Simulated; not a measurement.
## K2SnCl6 (P2_1/c): H_i (bond centre, by Cl), q = 0

One charge state (0) of a hydrogen interstitial in K2SnCl6 (P2_1/c), run in a cell of 54 host atoms with 1 H put in.

Main program and level: unnamed code; plane-wave PAW DFT, PBEsol and LDA; relaxation and single points of a defect supercell.

This is a report of a sequence of runs, with most program output left out.

## Step 1: The starting structure

The cell holds 55 atoms: 12 K, 6 Sn, 36 Cl and 1 H. Cell: a = 15.861 Å, b = 10.129 Å, c = 12.111 Å, α = 66.5°, β = 120.6°, γ = 106.8°. It derives from K2SnCl6 (space group P2_1/c). Nearest the centre at fractional (0.363, 0.635, 0.120): H55 at 0.00 Å, Sn17 at 1.21 Å, Cl44 at 1.24 Å, Cl47 at 2.70 Å, Cl41 at 2.71 Å, Cl22 at 2.76 Å, Cl19 at 2.77 Å, K4 at 3.45 Å.

Screening for the image-charge correction: ε∞ = 2.87, ε0 = principal values (5.71, 6.14, 6.27), from a response run on this crystal (DFPT, PBEsol) at that run's own cell.

The cell's shortest repeat is 10.1 Å.

The run is spin-polarised, with the moment locked to 1 μB.

## Step 2: Relaxing the atoms, PBEsol

Each atom starts 0.05 Å or so off its site in a random direction. Forces are taken at one point at (¼, ¼, ¼). The electron count is odd, so at least one spin is unpaired; this run locks the moment at 1 μB.

File q0_M1.relax/input.yaml:

```yaml
crystal:
  lattice:
    - [14.09296941, 7.27671079, 0.02961497]
    - [-7.0464847, 7.27671079, -0.01480748]
    - [-6.96944623, 0.0, 9.90513841]
  atoms:
    - { symbol: K, position: [0.05718115, 0.38136179, 0.7491195] }
    - { symbol: K, position: [0.39051448, 0.04802845, 0.7491195] }
    - { symbol: K, position: [0.72384781, 0.71469512, 0.7491195] }
    - { symbol: K, position: [0.27615219, 0.28530488, 0.2508805] }
    - { symbol: K, position: [0.60948552, 0.95197155, 0.2508805] }
    - { symbol: K, position: [0.94281885, 0.61863821, 0.2508805] }
    - { symbol: K, position: [0.26481919, 0.79663787, 0.2491195] }
    - { symbol: K, position: [0.59815252, 0.46330454, 0.2491195] }
    - { symbol: K, position: [0.93148586, 0.12997121, 0.2491195] }
    - { symbol: K, position: [0.06851414, 0.87002879, 0.7508805] }
    - { symbol: K, position: [0.40184748, 0.53669546, 0.7508805] }
    - { symbol: K, position: [0.73518081, 0.20336213, 0.7508805] }
    - { symbol: Sn, position: [0.16666667, 0.33333333, 0.5] }
    - { symbol: Sn, position: [0.5, 0.0, 0.5] }
    - { symbol: Sn, position: [0.83333333, 0.66666667, 0.5] }
    - { symbol: Sn, position: [0.0, 0.0, 0.0] }
    - { symbol: Sn, position: [0.33333333, 0.66666667, 0.0] }
    - { symbol: Sn, position: [0.66666667, 0.33333333, 0.0] }
    - { symbol: Cl, position: [0.16615857, 0.55672598, 0.96869942] }
    - { symbol: Cl, position: [0.4994919, 0.22339265, 0.96869942] }
    - { symbol: Cl, position: [0.83282523, 0.89005931, 0.96869942] }
    - { symbol: Cl, position: [0.29228146, 0.90087267, 0.96415907] }
    - { symbol: Cl, position: [0.62561479, 0.56753934, 0.96415907] }
    - { symbol: Cl, position: [0.95894813, 0.23420601, 0.96415907] }
    - { symbol: Cl, position: [0.18423554, 0.59287992, 0.46869942] }
    - { symbol: Cl, position: [0.51756887, 0.25954658, 0.46869942] }
    - { symbol: Cl, position: [0.8509022, 0.92621325, 0.46869942] }
    - { symbol: Cl, position: [0.1490978, 0.07378675, 0.53130058] }
    - { symbol: Cl, position: [0.48243113, 0.74045342, 0.53130058] }
    - { symbol: Cl, position: [0.81576446, 0.40712008, 0.53130058] }
    - { symbol: Cl, position: [0.3301787, 0.97666716, 0.46415907] }
    - { symbol: Cl, position: [0.66351204, 0.64333383, 0.46415907] }
    - { symbol: Cl, position: [0.99684537, 0.3100005, 0.46415907] }
    - { symbol: Cl, position: [0.00315463, 0.6899995, 0.53584093] }
    - { symbol: Cl, position: [0.33648796, 0.35666617, 0.53584093] }
    - { symbol: Cl, position: [0.6698213, 0.02333284, 0.53584093] }
    - { symbol: Cl, position: [0.27771321, 0.72975885, 0.75807086] }
    - { symbol: Cl, position: [0.61104654, 0.39642552, 0.75807086] }
    - { symbol: Cl, position: [0.94437988, 0.06309219, 0.75807086] }
    - { symbol: Cl, position: [0.04105187, 0.76579399, 0.03584093] }
    - { symbol: Cl, position: [0.37438521, 0.43246066, 0.03584093] }
    - { symbol: Cl, position: [0.70771854, 0.09912733, 0.03584093] }
    - { symbol: Cl, position: [0.05562012, 0.93690781, 0.24192914] }
    - { symbol: Cl, position: [0.38895346, 0.60357448, 0.24192914] }
    - { symbol: Cl, position: [0.72228679, 0.27024115, 0.24192914] }
    - { symbol: Cl, position: [0.16717477, 0.10994069, 0.03130058] }
    - { symbol: Cl, position: [0.5005081, 0.77660735, 0.03130058] }
    - { symbol: Cl, position: [0.83384143, 0.44327402, 0.03130058] }
    - { symbol: Cl, position: [0.22726817, 0.2802039, 0.74192914] }
    - { symbol: Cl, position: [0.5606015, 0.94687056, 0.74192914] }
    - { symbol: Cl, position: [0.89393483, 0.61353723, 0.74192914] }
    - { symbol: Cl, position: [0.10606517, 0.38646277, 0.25807086] }
    - { symbol: Cl, position: [0.4393985, 0.05312944, 0.25807086] }
    - { symbol: Cl, position: [0.77273183, 0.7197961, 0.25807086] }
    - { symbol: H, position: [0.363258, 0.634954, 0.120271] }
  host:
    repeats: [1, 1, 1]
    atoms:
      - { symbol: K, position: [0.05718115, 0.38136179, 0.7491195] }
      - { symbol: K, position: [0.39051448, 0.04802845, 0.7491195] }
      # ... 52 more atoms of the perfect host
basis:
  ecutwfc: 420
  xc_grid: 2
hamiltonian:
  xc: pbesol
kpoints:
  mp_grid: { grid: [1, 1, 1], shift: [0.25, 0.25, 0.25] }
magnetization:
  spin_polarized: true
  initial_magnetization: 1
  spin_locking: { lock_magnetization: hard }
scf:
  occupations: { method: fixed }
  max_iter: 80
output:
  forces: true
  charged_corrections:
    epsilon: 2.87
    static_epsilon: [[6.18, 0.0, -0.06], [0.0, 5.71, 0.0], [-0.06, 0.0, 6.23]]
    defect_position: [0.363258, 0.634954, 0.120271]
relax:
  f_tol: 0.02
  max_steps: 80
  random_displacement: { amplitude: 0.05, seed: 2943 }
checkpoint:
  write: "../q0_M1.relax.run"
  compress: false
  write_wavefunctions: true
  write_every: 100000
```

The run is started by

```console
$ dft run input.yaml --threads 4 --pin off --max-ram 7536MiB --backend cpu --events-out ev --progress --plain --runs-dir out
```

The job ended after 9.4 min (4 threads of Arm Neoverse V2, shared host; peak memory 4.5 GiB; 37 min of CPU time).

The steps of the relaxation (22 of 23):

| step | energy less that of the first step (eV) | largest force component (eV/Å) |
| --- | --- | --- |
| 1 | 0.0000 | 25.0807 |
| 2 | -5.6412 | 7.5353 |
| 3 | -7.1608 | 1.7456 |
| 4 | -7.5543 | 0.7649 |
| 5 | -7.6630 | 0.4730 |
| 6 | -7.6948 | 0.1754 |
| 7 | -7.7019 | 0.3477 |
| 8 | -7.6999 | 0.1889 |
| 9 | -7.7150 | 0.1157 |
| 10 | -7.7216 | 0.1367 |
| 11 | -7.7308 | 0.1883 |
| 13 | -7.7818 | 0.4569 |
| 14 | -7.8522 | 0.2178 |
| 15 | -7.9209 | 0.1659 |
| 16 | -7.9513 | 0.1486 |
| 17 | -7.9619 | 0.1533 |
| 18 | -7.9769 | 0.0777 |
| 19 | -7.9815 | 0.0616 |
| 20 | -7.9839 | 0.0618 |
| 21 | -7.9865 | 0.0175 |
| 22 | -7.9865 | 0.0176 |
| 23 | -7.9869 | 0.0155 |

Relaxation step 8 was tried and not accepted.

The atoms that moved most (Å, from the sites as typed, ahead of the random displacement, the mean shift of all atoms taken out):

| atom | dx | dy | dz | length |
| --- | --- | --- | --- | --- |
| H55 | 0.462 | 1.033 | 0.865 | 1.425 |
| Cl47 | -0.167 | -0.044 | 0.589 | 0.614 |
| Cl44 | -0.035 | 0.080 | 0.339 | 0.350 |
| Sn17 | -0.034 | -0.206 | -0.278 | 0.347 |
| Cl19 | -0.059 | -0.253 | -0.183 | 0.318 |
| K5 | -0.029 | 0.232 | 0.166 | 0.287 |
| Cl37 | 0.163 | 0.102 | -0.210 | 0.285 |
| Cl50 | -0.172 | 0.045 | 0.009 | 0.178 |

The largest force component ends at 0.0155 eV/Å, within the tolerance of 0.02 eV/Å. The energy fell by 7.99 eV, counted from the randomly displaced start.

Neighbours of H55 at the end:

| atom | distance (Å) |
| --- | --- |
| Cl44 | 1.426 |
| Cl47 | 1.760 |
| Sn17 | 2.655 |
| Cl32 | 3.110 |
| K8 | 3.332 |
| K5 | 3.355 |
| Cl22 | 3.458 |
| Cl41 | 3.557 |

## Step 3: Single point

The relaxed structure is kept and the sampling changed to a 2×2×2 shifted mesh. This run also reports how far each state near the gap is spread, and the spin density at the nuclei.

The sampling is now a 2×2×2 shifted mesh.

File q0_M1.point/input.yaml:

```yaml
crystal:
  checkpoint: "../q0_M1.relax.run"
  host: checkpoint
basis:
  ecutwfc: 420
  xc_grid: 2
hamiltonian:
  xc: pbesol
kpoints:
  mp_grid: { grid: [2, 2, 2], shift: [0.5, 0.5, 0.5] }
magnetization:
  spin_polarized: true
  initial_magnetization: 1
  spin_locking: { lock_magnetization: hard }
scf:
  occupations: { method: fermi_dirac, width: 0.01 }
  max_iter: 80
output:
  forces: true
  eigenvalues: true
  charged_corrections:
    epsilon: 2.87
    static_epsilon: [[6.18, 0.0, -0.06], [0.0, 5.71, 0.0], [-0.06, 0.0, 6.23]]
    defect_position: [0.363258, 0.634954, 0.120271]
  eigenstates: { localisation: true }
  populations: true
  efg: {}
checkpoint:
  read: "../q0_M1.relax.run"
  write: "../q0_M1.point.run"
  compress: false
  write_wavefunctions: false
  write_every: 100000
```

Wall time 3.3 min (4 threads); peak memory 5.4 GiB.

Under PBEsol at a 2×2×2 shifted mesh the largest force component on this structure is 0.01 eV/Å.

States next to the filling edge at the first k-point, on the run's own zero (eigenstates.tsv). The participation number counts the atoms that a state is spread over, of 55; bands count from 0.

| spin | band | energy (eV) | occupation | participation | largest share on | share |
| --- | --- | --- | --- | --- | --- | --- |
| down | 216 | 1.478 | 1.00 | 31.9 | Cl48 | 0.05 |
| down | 217 | 1.495 | 1.00 | 23.6 | Cl54 | 0.07 |
| down | 218 | 1.506 | 1.00 | 17.6 | Cl19 | 0.11 |
| down | 219 | 1.539 | 1.00 | 19.7 | Cl51 | 0.09 |
| down | 220 | 1.552 | 1.00 | 24.1 | Cl29 | 0.09 |
| down | 221 | 1.565 | 1.00 | 21.4 | Cl28 | 0.09 |
| down | 222 | 4.083 | 0.00 | 6.1 | Sn17 | 0.30 |
| down | 223 | 4.762 | 0.00 | 23.3 | Sn18 | 0.10 |
| down | 224 | 4.907 | 0.00 | 21.9 | Sn13 | 0.11 |
| down | 225 | 5.080 | 0.00 | 22.5 | Sn14 | 0.12 |
| down | 226 | 5.096 | 0.00 | 25.6 | Sn15 | 0.08 |
| up | 217 | 1.482 | 1.00 | 23.8 | Cl51 | 0.08 |
| up | 218 | 1.493 | 1.00 | 21.6 | Cl51 | 0.09 |
| up | 219 | 1.536 | 1.00 | 19.9 | Cl29 | 0.08 |
| up | 220 | 1.542 | 1.00 | 25.9 | Cl25 | 0.07 |
| up | 221 | 1.556 | 1.00 | 23.2 | Cl28 | 0.08 |
| up | 222 | 3.757 | 1.00 | 6.1 | Sn17 | 0.30 |
| up | 223 | 4.761 | 0.00 | 23.4 | Sn18 | 0.10 |
| up | 224 | 4.899 | 0.00 | 21.4 | Sn13 | 0.11 |
| up | 225 | 5.079 | 0.00 | 22.6 | Sn14 | 0.12 |
| up | 226 | 5.094 | 0.00 | 25.7 | Sn18 | 0.08 |
| up | 227 | 5.114 | 0.00 | 16.5 | Sn16 | 0.15 |

Under PBEsol at the first k-point of a 2×2×2 shifted mesh, the highest filled state is spin up, spread over 6 of 55 atoms, and the lowest empty one, 0.33 eV above it, is spin down, spread over 6 of 55 atoms.

Löwdin populations of the atoms near the centre, and their excess over far atoms of the same element, which can also hold differences between inequivalent host sites (the log counts sites from 0):

| atom | distance from the centre (Å) | electrons | excess |
| --- | --- | --- | --- |
| H55 | 1.42 | 0.787 | - |
| Sn17 | 1.50 | 13.168 | 0.289 |
| Cl44 | 1.56 | 7.242 | -0.145 |
| Cl47 | 2.44 | 7.372 | -0.014 |
| Cl22 | 2.85 | 7.430 | 0.044 |
| Cl41 | 2.85 | 7.424 | 0.038 |
| Cl19 | 3.08 | 7.396 | 0.010 |
| K4 | 3.44 | 8.245 | -0.001 |

The largest moments in the atoms' spheres: Sn17 0.20, Cl41 0.12, Cl22 0.12, Cl19 0.09, Cl37 0.07, Cl47 0.04 μB.

Isotropic hyperfine couplings from the contact spin densities (Fermi contact term with core polarisation, no dipolar part), the largest:

| atom | isotope | distance from the centre (Å) | contact spin density (e/Å³) | A (MHz) |
| --- | --- | --- | --- | --- |
| Sn17 | 119Sn | 1.50 | 75.5 | -18751.5 |
| Sn13 | 119Sn | 6.12 | 0.339 | -84.3 |
| Sn14 | 119Sn | 6.25 | 0.209 | -52.0 |
| Sn16 | 119Sn | 6.98 | 0.198 | -49.1 |
| Sn15 | 119Sn | 6.43 | 0.179 | -44.4 |
| Cl41 | 35Cl | 2.85 | 0.545 | 35.4 |
| Cl22 | 35Cl | 2.85 | 0.528 | 34.3 |
| Sn18 | 119Sn | 7.34 | 0.126 | -31.3 |
| Cl19 | 35Cl | 3.08 | 0.462 | 30.0 |
| Cl47 | 35Cl | 2.44 | 0.348 | 22.6 |

## Step 4: Single point, LDA

LDA on the same structure is run to see how far the result rests on the functional, though not on the errors that semilocal functionals share; the sampling changes too, to one point at (¼, ¼, ¼), so differences hold both changes. This run also reports how far each state near the gap is spread, and the spin density at the nuclei.

The sampling is now one point at (¼, ¼, ¼).

q0_M1.lda/input.yaml, as its differences from q0_M1.point/input.yaml of step 3:

```diff
@@ -7,5 +7,5 @@
 hamiltonian:
-  xc: pbesol
+  xc: lda
 kpoints:
-  mp_grid: { grid: [2, 2, 2], shift: [0.5, 0.5, 0.5] }
+  mp_grid: { grid: [1, 1, 1], shift: [0.25, 0.25, 0.25] }
 magnetization:
@@ -28,4 +28,3 @@
 checkpoint:
-  read: "../q0_M1.relax.run"
-  write: "../q0_M1.point.run"
+  write: "../q0_M1.lda.run"
   compress: false
```

It took 64 s on 4 threads; peak memory 4.2 GiB.

Under LDA at one point at (¼, ¼, ¼) the largest force component on this structure is 0.10 eV/Å, so it isn't at rest in these settings.

Under LDA at one point at (¼, ¼, ¼), the highest filled state is spin up, spread over 6 of 55 atoms, and the lowest empty one, 0.24 eV above it, is spin down, spread over 6 of 55 atoms.

The largest moments in the atoms' spheres: Sn17 0.19, Cl41 0.12, Cl22 0.12, Cl19 0.10, Cl37 0.07, Cl47 0.04 μB.

Contact couplings A = (2/3) μ0 ge μB gN μN ρs / (2S h), for each element's most abundant magnetic isotope:

| atom | isotope | distance from the centre (Å) | contact spin density (e/Å³) | A (MHz) |
| --- | --- | --- | --- | --- |
| Sn17 | 119Sn | 1.50 | 74.1 | -18399.9 |
| Sn13 | 119Sn | 6.12 | 0.573 | -142.3 |
| Sn14 | 119Sn | 6.25 | 0.315 | -78.3 |
| Sn16 | 119Sn | 6.98 | 0.211 | -52.4 |
| Cl41 | 35Cl | 2.85 | 0.515 | 33.5 |

## Step 5: Summary of results

```
charge                                                                  : 0
total moment                                                            : 1.00 μB, locked in the input
energy gained in the first finished relaxation of this state as set up  : 7.99 eV, from the start as set up
largest displacement from the places given at the start (PBEsol)        : 1.42 Å
neighbours of H55 (PBEsol)                                              : Cl 1.43, Cl 1.76, Sn 2.65, Cl 3.11, K 3.33, K 3.36 Å
highest filled state at the first k-point (PBEsol, 2×2×2 shifted mesh)  : spin up, spread over 6 of 55 atoms
lowest empty state at the first k-point (PBEsol, 2×2×2 shifted mesh)    : 0.33 eV above it, spin down, spread over 6 of 55 atoms
largest moment in an atom's sphere (PBEsol, 2×2×2 shifted mesh)         : 0.20 μB on Sn17
largest contact hyperfine coupling (PBEsol, 2×2×2 shifted mesh)         : -18752 MHz (119Sn, Sn17)
highest filled state at the first k-point (LDA, one point at (¼, ¼, ¼)) : spin up, spread over 6 of 55 atoms
lowest empty state at the first k-point (LDA, one point at (¼, ¼, ¼))   : 0.24 eV above it, spin down, spread over 6 of 55 atoms
largest moment in an atom's sphere (LDA, one point at (¼, ¼, ¼))        : 0.19 μB on Sn17
largest contact hyperfine coupling (LDA, one point at (¼, ¼, ¼))        : -18400 MHz (119Sn, Sn17)
```

**Reading.** At charge 0 the cell relaxes by 7.99 eV from its start (a figure that depends in part on that start) in its first finished relaxation; after the last one (PBEsol) atoms stand up to 1.42 Å from the places given at the start; at the first k-point (PBEsol, 2×2×2 shifted mesh) the highest filled state is spread over 6 of 55 atoms and the lowest empty one lies 0.33 eV above it. The energy fell by 7.987 eV from the randomly displaced start; against the sites as typed, H55 ends farthest off, by 1.42 Å, once the mean shift is taken out. H55 ends 1.42 Å from where it was put, so the defect's name tells the start alone. Limits (PBEsol results): PBEsol makes the gap too small and tends to spread out bound carriers; spin–orbit coupling, which can matter with heavy atoms, is left out.

[Logs are printed without paths, hosts, clocks, repeated set-up lines and the standing remarks that a program may print on its own settings, such as how far it seeks lower states.]

[Hosts, paths, dates, database ids (printed as entryN), source tags and the programs' standing remarks are cut or masked in the printed files.]

[A defect's name tells the site on which it was built; relaxed atoms can leave that site.]

[For some hosts the program warned that the k-mesh of the response run may be too coarse for force constants and the static dielectric constant; such warnings are not shown here.]
